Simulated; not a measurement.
## MgO (Fm-3m): Pb_Mg, q = +1

Aim: the structure, spin and electronic states of Pb_Mg in MgO (Fm-3m) with charge +1. The model is a cell of 54 host atoms with 1 Mg taken out and 1 Pb put in.

Method: plane-wave PAW DFT, r2SCAN; relaxation and single points of a defect supercell at fixed charge in a uniform background.

## 1. Starting point

The cell holds 54 atoms: 26 Mg, 27 O and 1 Pb. Its edges and angles: a = 8.925 Å, b = 8.925 Å, c = 8.925 Å, α = 60.0°, β = 60.0°, γ = 60.0°. It derives from MgO (space group Fm-3m). Nearest the centre at fractional (0.667, 0.667, 0.333): Pb51 at 0.00 Å, O28 at 2.10 Å, O44 at 2.10 Å, O32 at 2.10 Å, O34 at 2.10 Å, O46 at 2.10 Å, O50 at 2.10 Å, Mg9 at 2.98 Å. The cell carries charge +1.

The host's dielectric constants go in as inputs: 3.24 for the electrons alone, 10.37 with the ions, from a response run on this crystal (DFPT, PBEsol) at that run's own cell.

The cell's shortest repeat is 8.9 Å.

Spin is on, and the cell's moment is fixed at 1 μB.

## 2. Geometry, r2SCAN

Each atom starts 0.05 Å or so off its site in a random direction: a symmetric start keeps its symmetry, and would miss off-centre moves and Jahn–Teller distortions. Forces are taken at one point at (¼, ¼, ¼). The cell holds 1 electron fewer than the neutral one, with a uniform background that keeps it neutral on the whole. The electron count is odd, so at least one spin is unpaired; this run locks the moment at 1 μB.

File qp1_M1.relax/input.yaml:

```yaml
crystal:
  lattice:
    - [0.0, 6.31124291, 6.31124291]
    - [6.31124291, 0.0, 6.31124291]
    - [6.31124291, 6.31124291, 0.0]
  atoms:
    - { symbol: Mg, position: [0.0, 0.0, 0.0] }
    - { symbol: O, position: [0.16666667, 0.16666667, 0.16666667] }
    - { symbol: Mg, position: [0.0, 0.0, 0.33333333] }
    - { symbol: O, position: [0.16666667, 0.16666667, 0.5] }
    - { symbol: Mg, position: [0.0, 0.0, 0.66666667] }
    - { symbol: O, position: [0.16666667, 0.16666667, 0.83333333] }
    - { symbol: Mg, position: [0.0, 0.33333333, 0.0] }
    - { symbol: O, position: [0.16666667, 0.5, 0.16666667] }
    - { symbol: Mg, position: [0.0, 0.33333333, 0.33333333] }
    - { symbol: O, position: [0.16666667, 0.5, 0.5] }
    - { symbol: Mg, position: [0.0, 0.33333333, 0.66666667] }
    - { symbol: O, position: [0.16666667, 0.5, 0.83333333] }
    - { symbol: Mg, position: [0.0, 0.66666667, 0.0] }
    - { symbol: O, position: [0.16666667, 0.83333333, 0.16666667] }
    - { symbol: Mg, position: [0.0, 0.66666667, 0.33333333] }
    - { symbol: O, position: [0.16666667, 0.83333333, 0.5] }
    - { symbol: Mg, position: [0.0, 0.66666667, 0.66666667] }
    - { symbol: O, position: [0.16666667, 0.83333333, 0.83333333] }
    - { symbol: Mg, position: [0.33333333, 0.0, 0.0] }
    - { symbol: O, position: [0.5, 0.16666667, 0.16666667] }
    - { symbol: Mg, position: [0.33333333, 0.0, 0.33333333] }
    - { symbol: O, position: [0.5, 0.16666667, 0.5] }
    - { symbol: Mg, position: [0.33333333, 0.0, 0.66666667] }
    - { symbol: O, position: [0.5, 0.16666667, 0.83333333] }
    - { symbol: Mg, position: [0.33333333, 0.33333333, 0.0] }
    - { symbol: O, position: [0.5, 0.5, 0.16666667] }
    - { symbol: Mg, position: [0.33333333, 0.33333333, 0.33333333] }
    - { symbol: O, position: [0.5, 0.5, 0.5] }
    - { symbol: Mg, position: [0.33333333, 0.33333333, 0.66666667] }
    - { symbol: O, position: [0.5, 0.5, 0.83333333] }
    - { symbol: Mg, position: [0.33333333, 0.66666667, 0.0] }
    - { symbol: O, position: [0.5, 0.83333333, 0.16666667] }
    - { symbol: Mg, position: [0.33333333, 0.66666667, 0.33333333] }
    - { symbol: O, position: [0.5, 0.83333333, 0.5] }
    - { symbol: Mg, position: [0.33333333, 0.66666667, 0.66666667] }
    - { symbol: O, position: [0.5, 0.83333333, 0.83333333] }
    - { symbol: Mg, position: [0.66666667, 0.0, 0.0] }
    - { symbol: O, position: [0.83333333, 0.16666667, 0.16666667] }
    - { symbol: Mg, position: [0.66666667, 0.0, 0.33333333] }
    - { symbol: O, position: [0.83333333, 0.16666667, 0.5] }
    - { symbol: Mg, position: [0.66666667, 0.0, 0.66666667] }
    - { symbol: O, position: [0.83333333, 0.16666667, 0.83333333] }
    - { symbol: Mg, position: [0.66666667, 0.33333333, 0.0] }
    - { symbol: O, position: [0.83333333, 0.5, 0.16666667] }
    - { symbol: Mg, position: [0.66666667, 0.33333333, 0.33333333] }
    - { symbol: O, position: [0.83333333, 0.5, 0.5] }
    - { symbol: Mg, position: [0.66666667, 0.33333333, 0.66666667] }
    - { symbol: O, position: [0.83333333, 0.5, 0.83333333] }
    - { symbol: Mg, position: [0.66666667, 0.66666667, 0.0] }
    - { symbol: O, position: [0.83333333, 0.83333333, 0.16666667] }
    - { symbol: Pb, position: [0.66666667, 0.66666667, 0.33333333] }
    - { symbol: O, position: [0.83333333, 0.83333333, 0.5] }
    - { symbol: Mg, position: [0.66666667, 0.66666667, 0.66666667] }
    - { symbol: O, position: [0.83333333, 0.83333333, 0.83333333] }
  host:
    repeats: [3, 3, 3]
    atoms:
      - { symbol: Mg, position: [0.0, 0.0, 0.0] }
      - { symbol: O, position: [0.5, 0.5, 0.5] }
total_charge: 1
basis:
  ecutwfc: 500
  xc_grid: 2
hamiltonian:
  xc: r2scan
  pseudopotentials: { kind: paw, paw: { folder: soft_1 } }
kpoints:
  mp_grid: { grid: [1, 1, 1], shift: [0.25, 0.25, 0.25] }
magnetization:
  spin_polarized: true
  initial_magnetization: 1
  spin_locking: { lock_magnetization: hard }
scf:
  occupations: { method: fixed }
  max_iter: 60
output:
  forces: true
  charged_corrections:
    epsilon: 3.24
    static_epsilon: 10.37
    defect_position: [0.666667, 0.666667, 0.333333]
relax:
  f_tol: 0.02
  max_steps: 80
  random_displacement: { amplitude: 0.05, seed: 6515 }
checkpoint:
  write: "../qp1_M1.relax.run"
  compress: false
  write_wavefunctions: true
  write_every: 100000
```

The run is started by

```console
dft run input.yaml --threads 4 --pin off --max-ram 7536MiB --backend cpu --events-out ev --progress --plain --runs-dir out
```

Numbers of over 12 decimals in the logs are rounded to 6 here.

The program printed:

```text
[... repeated set-up lines and file paths are left out, and long positions are rounded to six places ...]
Warning: This run holds its total moment fixed (magnetization.spin_locking.lock_magnetization: hard) and mixes its density by anderson or broyden (scf.mixing.algorithm, typed or taken by auto). [...]
Engine: dft, aarch64-unknown-linux-gnu
Pseudopotentials: kind: paw
Pseudopotential: Mg, paw, valence charge 10, recommended cutoff 500 eV (meta_gga), soft_1/Mg.paw
Pseudopotential: O, paw, valence charge 6, recommended cutoff 500 eV (meta_gga), soft_1/O.paw
Pseudopotential: Pb, paw, valence charge 14, recommended cutoff 500 eV (meta_gga), soft_1/Pb.paw
Functional definition: r2SCAN
  parameter k0 = 0.174
  parameter k1 = 0.065
  parameter a1 = 4.9479
  exchange = r2scan_x(k0 = k0, k1 = k1, a1 = a1)
  correlation = r2scan_c
Crystal: 54 atoms, lattice volume = 502.776 Å³
Basis set: ecut = 500 eV, 12675 PW (Γ), exchange–correlation on 144×144×144 points (8 copies of the dense FFT grid, shifted against one another)
Bands: 272, of which v1, the nominal top of the filled ones, is band 218 counted from 1 (217 counted from 0)
Symmetry: 1 space group operations
k-points: 1
Non-local potential: Mg, projectors of the file, l = 0: 3, l = 1: 2, l = 2: 1
Non-local potential: O, projectors of the file, l = 0: 2, l = 1: 2, l = 2: 1
Non-local potential: Pb, projectors of the file, l = 0: 2, l = 1: 2, l = 2: 2, l = 3: 1
PAW form: soft (Blöchl's): semilocal exchange-correlation on the pseudo side does not see the compensation charge
PAW frozen core: Mg, regenerated for the run's functional (the file was generated under x = pbe(κ = 0.804, μ = 0.219515), c = pbe(β = 0.066725))
PAW frozen core: O, regenerated for the run's functional (the file was generated under x = pbe(κ = 0.804, μ = 0.219515), c = pbe(β = 0.066725))
PAW frozen core: Pb, regenerated for the run's functional (the file was generated under x = pbe(κ = 0.804, μ = 0.219515), c = pbe(β = 0.066725))
PAW one-centre angular grid: Mg, 302 points (default); XC on 224 Gauss nodes
PAW one-centre angular grid: O, 302 points (default); XC on 160 Gauss nodes
PAW one-centre angular grid: Pb, 590 points (default); XC on 160 Gauss nodes
Initial density: superposition of atomic densities (chi_scale 0.1, normalization cell, long waves kept (reshape's long-wave potential 0.25 eV rms))
Starting moments: Σ|m| = 1 μB on 54 of 54 sites
Initial wavefunctions: pseudopotential atomic-orbital guess
Functional: x = r2scan, c = r2scan; τ floored in thin density (d = 2e-4 eV/Å³)
SCF iter   1: F=—  HF=-77443.402902 eV  |F-HF|=—  |Δ(HF+E_count)|=         —  Δρ=4.56e-2 (↑4.12e-2 ↓4.56e-2)  dr2=2.91e1  dr2_τ=5.29e-1  dr2_m=4.01e-2  M=1.000 μB ∫|m|=1.034 μB  β_m=1.20  ethr=3.10e-3  ⟨swp⟩=5.0  Hψ=1664  notcnv=0  defer=104
preconditioner: auto → Resta (q_TF=auto, 2.663 Å⁻¹)  ε∞=3.1  [insulator: Δε(μ)=1.704 eV  Ē_g=17.364 eV  n_scr=168 (ndim 8)  ℏωp=25.0 eV  f_vac=0.000  ε∞_Penn≈3.1]
spin=Collinear: Resta preconditioning applied to the charge; magnetization (m = ρ↑ − ρ↓) channel mixes plain (no charge-response kernel on spin).
SCF iter   2: F=—  HF=-77446.749050 eV  |F-HF|=—  |Δ(HF+E_count)|=    3.35e0  Δρ=3.03e-2 (↑3.03e-2 ↓2.99e-2)  dr2=1.32e1  dr2_τ=8.91e-2  dr2_m=1.83e-2  M=1.000 μB ∫|m|=1.139 μB  β_m=1.20  ethr=3.10e-3  ⟨swp⟩=3.5  Hψ=1025  notcnv=0  defer=105  κ⁻¹=1.0e0(r=1)
SCF iter   3: F=—  HF=-77449.640871 eV  |F-HF|=—  |Δ(HF+E_count)|=    2.89e0  Δρ=1.14e-2 (↑1.05e-2 ↓1.14e-2)  dr2=1.59e0  dr2_τ=2.75e-2  dr2_m=1.47e-2  M=1.000 μB ∫|m|=1.292 μB  β_m=1.20  ethr=3.03e-3  ⟨swp⟩=3.5  Hψ=924  notcnv=0  defer=103  κ⁻¹=7.7e-2(r=2)
SCF iter   4: F=—  HF=-77450.776911 eV  |F-HF|=—  |Δ(HF+E_count)|=    1.14e0  Δρ=4.96e-3 (↑4.96e-3 ↓4.90e-3)  dr2=2.45e-1  dr2_τ=5.27e-3  dr2_m=1.86e-3  M=1.000 μB ∫|m|=1.238 μB  β_m=1.20  ethr=3.66e-4  ⟨swp⟩=4.5  Hψ=1088  notcnv=0  defer=105  κ⁻¹=1.1e-2(r=3)
SCF iter   5: F=—  HF=-77450.923377 eV  |F-HF|=—  |Δ(HF+E_count)|=   1.46e-1  Δρ=2.45e-3 (↑2.45e-3 ↓2.14e-3)  dr2=5.51e-2  dr2_τ=9.08e-4  dr2_m=1.18e-3  M=1.000 μB ∫|m|=1.210 μB  β_m=1.20  ethr=5.63e-5  ⟨swp⟩=3.0  Hψ=651  notcnv=0  defer=105  κ⁻¹=3.2e-3(r=4)
SCF iter   6: F=—  HF=-77450.952041 eV  |F-HF|=—  |Δ(HF+E_count)|=   2.87e-2  Δρ=8.79e-4 (↑7.02e-4 ↓8.79e-4)  dr2=6.73e-3  dr2_τ=1.08e-4  dr2_m=1.57e-4  M=1.000 μB ∫|m|=1.214 μB  β_m=1.20  ethr=1.27e-5  ⟨swp⟩=3.0  Hψ=885  notcnv=0  defer=105  κ⁻¹=6.9e-4(r=5)
SCF iter   7: F=—  HF=-77450.957893 eV  |F-HF|=—  |Δ(HF+E_count)|=   5.85e-3  Δρ=4.39e-4 (↑4.39e-4 ↓4.11e-4)  dr2=1.53e-3  dr2_τ=3.77e-5  dr2_m=1.06e-5  M=1.000 μB ∫|m|=1.219 μB  β_m=1.20  ethr=1.55e-6  ⟨swp⟩=3.0  Hψ=747  notcnv=0  defer=105  κ⁻¹=1.1e-4(r=6)
SCF iter   8: F=—  HF=-77450.960233 eV  |F-HF|=—  |Δ(HF+E_count)|=   2.34e-3  Δρ=1.70e-4 (↑1.70e-4 ↓1.66e-4)  dr2=2.04e-4  dr2_τ=7.92e-6  dr2_m=3.58e-6  M=1.000 μB ∫|m|=1.219 μB  β_m=1.20  ethr=3.53e-7  ⟨swp⟩=2.5  Hψ=856  notcnv=0  defer=105  κ⁻¹=9.8e-6(r=7)
SCF iter   9: F=—  HF=-77450.960572 eV  |F-HF|=—  |Δ(HF+E_count)|=   3.40e-4  Δρ=6.35e-5 (↑6.35e-5 ↓6.02e-5)  dr2=3.33e-5  dr2_τ=1.10e-6  dr2_m=1.03e-6  M=1.000 μB ∫|m|=1.218 μB  β_m=1.20  ethr=4.70e-8  ⟨swp⟩=2.5  Hψ=878  notcnv=0  defer=105  κ⁻¹=2.6e-6(r=8)
SCF iter  10: F=—  HF=-77450.960627 eV  |F-HF|=—  |Δ(HF+E_count)|=   5.51e-5  Δρ=3.26e-5 (↑3.26e-5 ↓3.25e-5)  dr2=1.02e-5  dr2_τ=2.55e-7  dr2_m=1.09e-7  M=1.000 μB ∫|m|=1.218 μB  β_m=1.20  ethr=2.30e-9  ⟨swp⟩=4.0  Hψ=1617  notcnv=0  κ⁻¹=7.5e-7(r=8)
SCF iter  11: F=-77450.960642 eV  HF=-77450.960641 eV  |F-HF|=7.32e-7  |Δ(HF+E_count)|=   1.39e-5  Δρ=1.46e-5 (↑1.30e-5 ↓1.46e-5)  dr2=1.57e-6  dr2_τ=3.64e-8  dr2_m=4.64e-8  M=1.000 μB ∫|m|=1.218 μB  ethr=2.30e-9  ⟨swp⟩=4.5  Hψ=1280  notcnv=0
SCF 1 converged in 11 iterations: F = -77450.960642 eV  dr2 = 1.57e-6
  greatest PAW one-centre occupation: 1.000 electrons in one spin orbital (limit 2), on the Mg atom at site 0 (counted from 0), in its partial waves of l = 0
relax step   1: F+E_penalty+E_count = -77450.96064181 eV  Δ(F+E_penalty+E_count) = +0.000e0 eV  max|allowed force component| = 3.391e0 eV/Å  Δτ_max = 0.0000 Å  (11 SCF iters, dr2 threshold 1.00e-5 eV, accepted)
[... the SCF cycles and remarks between the steps are left out from here to the last step ...]
relax step   2: F+E_penalty+E_count = -77452.89473185 eV  Δ(F+E_penalty+E_count) = -1.934e0 eV  max|allowed force component| = 6.773e-1 eV/Å  Δτ_max = 0.1273 Å  (8 SCF iters, dr2 threshold 1.00e-4 eV, accepted)
[...]
SCF iter   2: F=—  HF=-77453.310912 eV  |F-HF|=—  |Δ(HF+E_count)|=   7.89e-4  Δρ=2.21e-4 (↑2.20e-4 ↓2.21e-4)  dr2=6.59e-4  dr2_τ=1.36e-5  dr2_m=2.81e-7  M=1.000 μB ∫|m|=1.256 μB  β_m=1.20  ethr=2.61e-7  ⟨swp⟩=2.0  Hψ=814  notcnv=0  defer=104  κ⁻¹=1.0e0(r=1)
SCF iter   3: F=—  HF=-77453.310923 eV  |F-HF|=—  |Δ(HF+E_count)|=   1.05e-5  Δρ=1.33e-4 (↑1.32e-4 ↓1.33e-4)  dr2=2.40e-4  dr2_τ=5.12e-6  dr2_m=1.52e-7  M=1.000 μB ∫|m|=1.256 μB  β_m=1.20  ethr=1.52e-7  ⟨swp⟩=1.5  Hψ=522  notcnv=0  defer=103  κ⁻¹=1.8e-2(r=2)
SCF iter   4: F=—  HF=-77453.310998 eV  |F-HF|=—  |Δ(HF+E_count)|=   7.49e-5  Δρ=3.11e-5 (↑2.83e-5 ↓3.11e-5)  dr2=9.50e-6  dr2_τ=1.80e-7  dr2_m=8.64e-8  M=1.000 μB ∫|m|=1.256 μB  β_m=1.20  ethr=5.51e-8  ⟨swp⟩=2.0  Hψ=865  notcnv=0  defer=101  κ⁻¹=4.9e-4(r=3)
SCF iter   5: F=—  HF=-77453.311576 eV  |F-HF|=—  |Δ(HF+E_count)|=   5.78e-4  Δρ=1.82e-5 (↑1.82e-5 ↓1.67e-5)  dr2=2.90e-6  dr2_τ=6.51e-8  dr2_m=2.26e-8  M=1.000 μB ∫|m|=1.256 μB  β_m=1.20  ethr=2.18e-9  ⟨swp⟩=2.0  Hψ=632  notcnv=0  defer=101  κ⁻¹=2.7e-4(r=4)
SCF iter   6: F=—  HF=-77453.311577 eV  |F-HF|=—  |Δ(HF+E_count)|=   1.37e-6  Δρ=9.09e-6 (↑8.30e-6 ↓9.09e-6)  dr2=7.25e-7  dr2_τ=1.76e-8  dr2_m=4.65e-9  M=1.000 μB ∫|m|=1.256 μB  β_m=1.20  ethr=6.67e-10  ⟨swp⟩=2.0  Hψ=614  notcnv=0  defer=101  κ⁻¹=4.5e-5(r=5)
SCF iter   7: F=—  HF=-77453.311577 eV  |F-HF|=—  |Δ(HF+E_count)|=   4.16e-7  Δρ=2.33e-6 (↑2.33e-6 ↓2.13e-6)  dr2=5.64e-8  dr2_τ=1.92e-9  dr2_m=1.96e-9  M=1.000 μB ∫|m|=1.256 μB  β_m=1.20  ethr=2.30e-11  ⟨swp⟩=3.0  Hψ=1707  notcnv=0  κ⁻¹=1.0e-5(r=6)
SCF iter   8: F=-77453.311578 eV  HF=-77453.311577 eV  |F-HF|=1.62e-8  |Δ(HF+E_count)|=   5.85e-8  Δρ=1.17e-6 (↑1.17e-6 ↓1.15e-6)  dr2=1.20e-8  dr2_τ=3.79e-10  dr2_m=9.66e-11  M=1.000 μB ∫|m|=1.256 μB  ethr=1.30e-11  ⟨swp⟩=3.0  Hψ=1208  notcnv=0
SCF 5 converged in 8 iterations: F = -77453.311578 eV  dr2 = 1.20e-8
relax step   5: F+E_penalty+E_count = -77453.31157750 eV  Δ(F+E_penalty+E_count) = -8.036e-4 eV  max|allowed force component| = 9.990e-3 eV/Å  Δτ_max = 0.0041 Å  (8 SCF iters, accepted)
NSCF: frozen V_eff on 1 k-points
the band table was solved once a step of the walk had ended and its energy, with any forces and stress, was formed, with the checks that follow a solve (2256 applications of the Hamiltonian). They found nothing against the state; [...]
iter 1 solved again at ethr=2.79e-12 eV; its pass at ethr=3.10e-3 eV (dr2=1.21e-8 eV) is discarded
SCF iter   1: F=—  HF=-77453.311577 eV  |F-HF|=—  |Δ(HF+E_count)|=         —  Δρ=1.17e-6 (↑1.17e-6 ↓1.15e-6)  dr2=1.20e-8  dr2_τ=3.79e-10  dr2_m=9.70e-11  M=1.000 μB ∫|m|=1.256 μB  β_m=1.20  ethr=2.79e-12  ⟨swp⟩=3.0  Hψ=1800  notcnv=0
SCF iter   2: F=-77453.311578 eV  HF=-77453.311577 eV  |F-HF|=9.46e-9  |Δ(HF+E_count)|=   8.40e-9  Δρ=8.48e-7 (↑8.37e-7 ↓8.48e-7)  dr2=6.45e-9  dr2_τ=1.93e-10  dr2_m=4.19e-12  M=1.000 μB ∫|m|=1.256 μB  ethr=2.76e-12  ⟨swp⟩=2.5  Hψ=988  notcnv=0
SCF 6 converged in 2 iterations: F = -77453.311578 eV  dr2 = 6.45e-9
NSCF: frozen V_eff on 1 k-points
the band table was solved once a step of the walk had ended and its energy, with any forces and stress, was formed, with the checks that follow a solve (1608 applications of the Hamiltonian). They found nothing against the state; [...]
SCF converged after 2 iterations
Stability not checked: this state was not tested for a lower state beside it, because the mixer in use, unlike msr1, does not test its closes by its own steps (another_mixer; see scf.mixing.algorithm and scf.lower_state_search)
Magnetization: 1.0000 μB (218.0000 up, 217.0000 down)
Absolute magnetization: 1.1613 μB (∫|ρ↑−ρ↓|, with the PAW one-centre terms)
Spin contamination: 0.0024 ħ² per cell (⟨S²⟩ above its minimum at these occupations)
Per-site moments (μB) at R_I (Å): [(0.00288605, 0.828362), (0.000224367, 0.850955), (-4.019701420544362e-6, 0.866410), [... 51 left out ...]
Free energy (F): -77453.311578 eV
Harris-Foulkes:  -77453.311577 eV  (|F-HF|=9.46e-9)
Internal energy: -77453.311578 eV  (E = F + TS)
E sigma→0 (E₀):  -77453.311578 eV
Fermi energy:    10.529050 (↑ 10.529050, ↓ 8.143367) eV
--- Per-component energies (eV) ---
  E_band       = -7966.913723
  E_kinetic    = 6830.292300
  E_local      = -44742.474457  (includes V_loc(G=0)·N_el)
  E_nonlocal   = 6775.947573
  E_hartree    = 14936.159992
  E_xc         = -2826.145946
  E_vxc        = -3942.957085  (∫ρ·V_xc dr)
  E_paw        = -22791.107151  (= ΣΔE_a)
  E_vpaw       = -3012.285195  (= ΣTr[D̂ρ^β])
  E_aug_tail   = 0.007261  (compensation charges beyond the density's cutoff)
  E_vtau       = 252.235603  (kinetic-family band-sum trace: ∫τ·v_τ [+ j·A + Jᵃ·Aᵃ] dr)
  E_ewald      = -35635.412632
  E_core_change = -0.578518  (= ΣΔE_core)
  E_smearing   = -0.000000  (= −TS)
  E_closure    = 0.000000  (closes the sum)
  E_deformation_potential = 18.836840  (in the stress; not in F)
  Σ components = -77453.311578   (vs F -77453.311578, Δ=0.00e0)
--- Forces (eV/Å), atoms counted from 1 ---
  atom   1  Mg     0.00032178    -0.00053456     0.00251620
  atom   2  O      0.00140655     0.00658089     0.00267160
  [... 25 atoms left out ...]
  atom  28  O      0.00287438     0.00064451     0.00839272
  [... 3 atoms left out ...]
  atom  32  O     -0.00168019     0.00734765    -0.00053855
  [... 1 atom left out ...]
  atom  34  O     -0.00716423    -0.00092295     0.00338650
  atom  35  Mg    -0.00001666    -0.00045391    -0.00224947
  [... 8 atoms left out ...]
  atom  44  O      0.00565545     0.00029147    -0.00420742
  [... 1 atom left out ...]
  atom  46  O     -0.00006531    -0.00873053    -0.00394018
  atom  47  Mg     0.00306827    -0.00041682     0.00194354
  [... 2 atoms left out ...]
  atom  50  O     -0.00485218     0.00036172    -0.00881248
  atom  51  Pb    -0.00226997    -0.00198198    -0.00209510
  [... 1 atom left out ...]
  atom  53  Mg     0.00090049     0.00444618    -0.00098450
  [... 1 atom left out ...]
  max |Σ_I F_I| component: 2.03e-2 eV/Å
--- Charged-cell corrections in eV (Makov–Payne, q = +1.000 e, ε = 10.370) ---
  F (periodic)     = -77453.311578  (uncorrected; the corrections below are reported, never added to it)
  E_corr1          = +0.252188  (monopole, q²α_M/2εL)
  F Makov-Payne    = -77453.059389  (F + E_corr1; no measured alignment; for a localised charge, not one spread in a band: unchecked)
  no potential alignment in this run, which stands beside a crystal: run the host's input off dft write-host-input, and read the two finished runs by dft place-levels (neither reads a slab, a wire or a sheet, whose cell leaves a vacuum)
--- Band table (eV) ---
  k-point 0 ↑: bands = ["-66.7517", "-66.7503", "-66.7495", "-66.7486", [... 264 left out ...] "21.7182", "21.8520", "21.8581", "21.9108"]
  k-point 0 ↓: bands = ["-66.7520", "-66.7506", "-66.7498", "-66.7489", [... 264 left out ...] "21.7348", "21.8801", "21.8896", "21.9430"]
--- Relaxed structure (5 steps of the walk, 4 accepted, 0 SCFs on fresh bases) ---
  F+E_penalty+E_count = -77453.31157750 eV   max|allowed force component| = 9.990e-3 eV/Å
  atoms:
    - { symbol: Mg, position: [0.002931, 0.001510, -0.002031] }
    - { symbol: O, position: [0.166598, 0.165346, 0.167047] }
    [... 25 atoms left out ...]
    - { symbol: O, position: [0.489602, 0.488193, 0.510554] }
    [... 3 atoms left out ...]
    - { symbol: O, position: [0.489549, 0.841817, 0.157118] }
    [... 1 atom left out ...]
    - { symbol: O, position: [0.490206, 0.842432, 0.511310] }
    - { symbol: Mg, position: [0.326351, 0.665354, 0.674490] }
    [... 8 atoms left out ...]
    - { symbol: O, position: [0.843111, 0.488331, 0.157049] }
    [... 1 atom left out ...]
    - { symbol: O, position: [0.843802, 0.488967, 0.511221] }
    - { symbol: Mg, position: [0.666643, 0.325001, 0.674461] }
    [... 2 atoms left out ...]
    - { symbol: O, position: [0.843702, 0.842555, 0.157803] }
    - { symbol: Pb, position: [0.666655, 0.665366, 0.334198] }
    [... 1 atom left out ...]
    - { symbol: Mg, position: [0.666743, 0.665498, 0.674427] }
    [... 1 atom left out ...]
```

It took 2.2 min on 4 threads of Arm Neoverse V2, shared host; peak memory 2.4 GiB; 8.5 min of CPU time.

Relaxation path:

| step | energy less that of the first step (eV) | largest force component (eV/Å) |
| --- | --- | --- |
| 1 | 0.0000 | 3.3912 |
| 2 | -1.9341 | 0.6773 |
| 3 | -2.3501 | 0.0455 |
| 4 | -2.3485 | 0.0701 |
| 5 | -2.3509 | 0.0100 |

Relaxation step 4 was tried and not accepted.

The atoms that moved most (Å, from the sites as typed, ahead of the random displacement, the mean shift of all atoms taken out):

| atom | dx | dy | dz | length |
| --- | --- | --- | --- | --- |
| O50 | 0.005 | 0.004 | 0.132 | 0.132 |
| O28 | -0.005 | -0.004 | -0.132 | 0.132 |
| O34 | 0.132 | 0.004 | 0.004 | 0.132 |
| O46 | 0.004 | 0.132 | 0.005 | 0.132 |
| O32 | -0.004 | -0.132 | -0.004 | 0.132 |
| O44 | -0.131 | -0.004 | -0.004 | 0.131 |
| Mg45 | -0.044 | -0.001 | -0.045 | 0.063 |
| Mg39 | 0.044 | 0.002 | 0.045 | 0.063 |

The largest force component ends at 0.0100 eV/Å, within the tolerance of 0.02 eV/Å. The energy fell by 2.35 eV, counted from the randomly displaced start.

Neighbours of Pb51 at the end:

| atom | distance (Å) |
| --- | --- |
| O46 | 2.235 |
| O34 | 2.235 |
| O44 | 2.235 |
| O32 | 2.235 |
| O28 | 2.236 |
| O50 | 2.236 |
| Mg13 | 3.037 |
| Mg35 | 3.037 |
| Mg37 | 3.037 |
| Mg47 | 3.037 |
| Mg21 | 3.037 |
| Mg53 | 3.038 |
| Mg9 | 3.038 |
| Mg39 | 3.038 |
| Mg15 | 3.038 |
| Mg33 | 3.038 |

[end of part 1 of 2]

[Logs are printed without paths, hosts, clocks, repeated set-up lines and the standing remarks that a program may print on its own settings, such as how far it seeks lower states.]

[Hosts, paths, dates, database ids (printed as entryN), source tags and the programs' standing remarks are cut or masked in the printed files.]

[A defect's name tells the site on which it was built; relaxed atoms can leave that site.]

[For some hosts the program warned that the k-mesh of the response run may be too coarse for force constants and the static dielectric constant; such warnings are not shown here.]
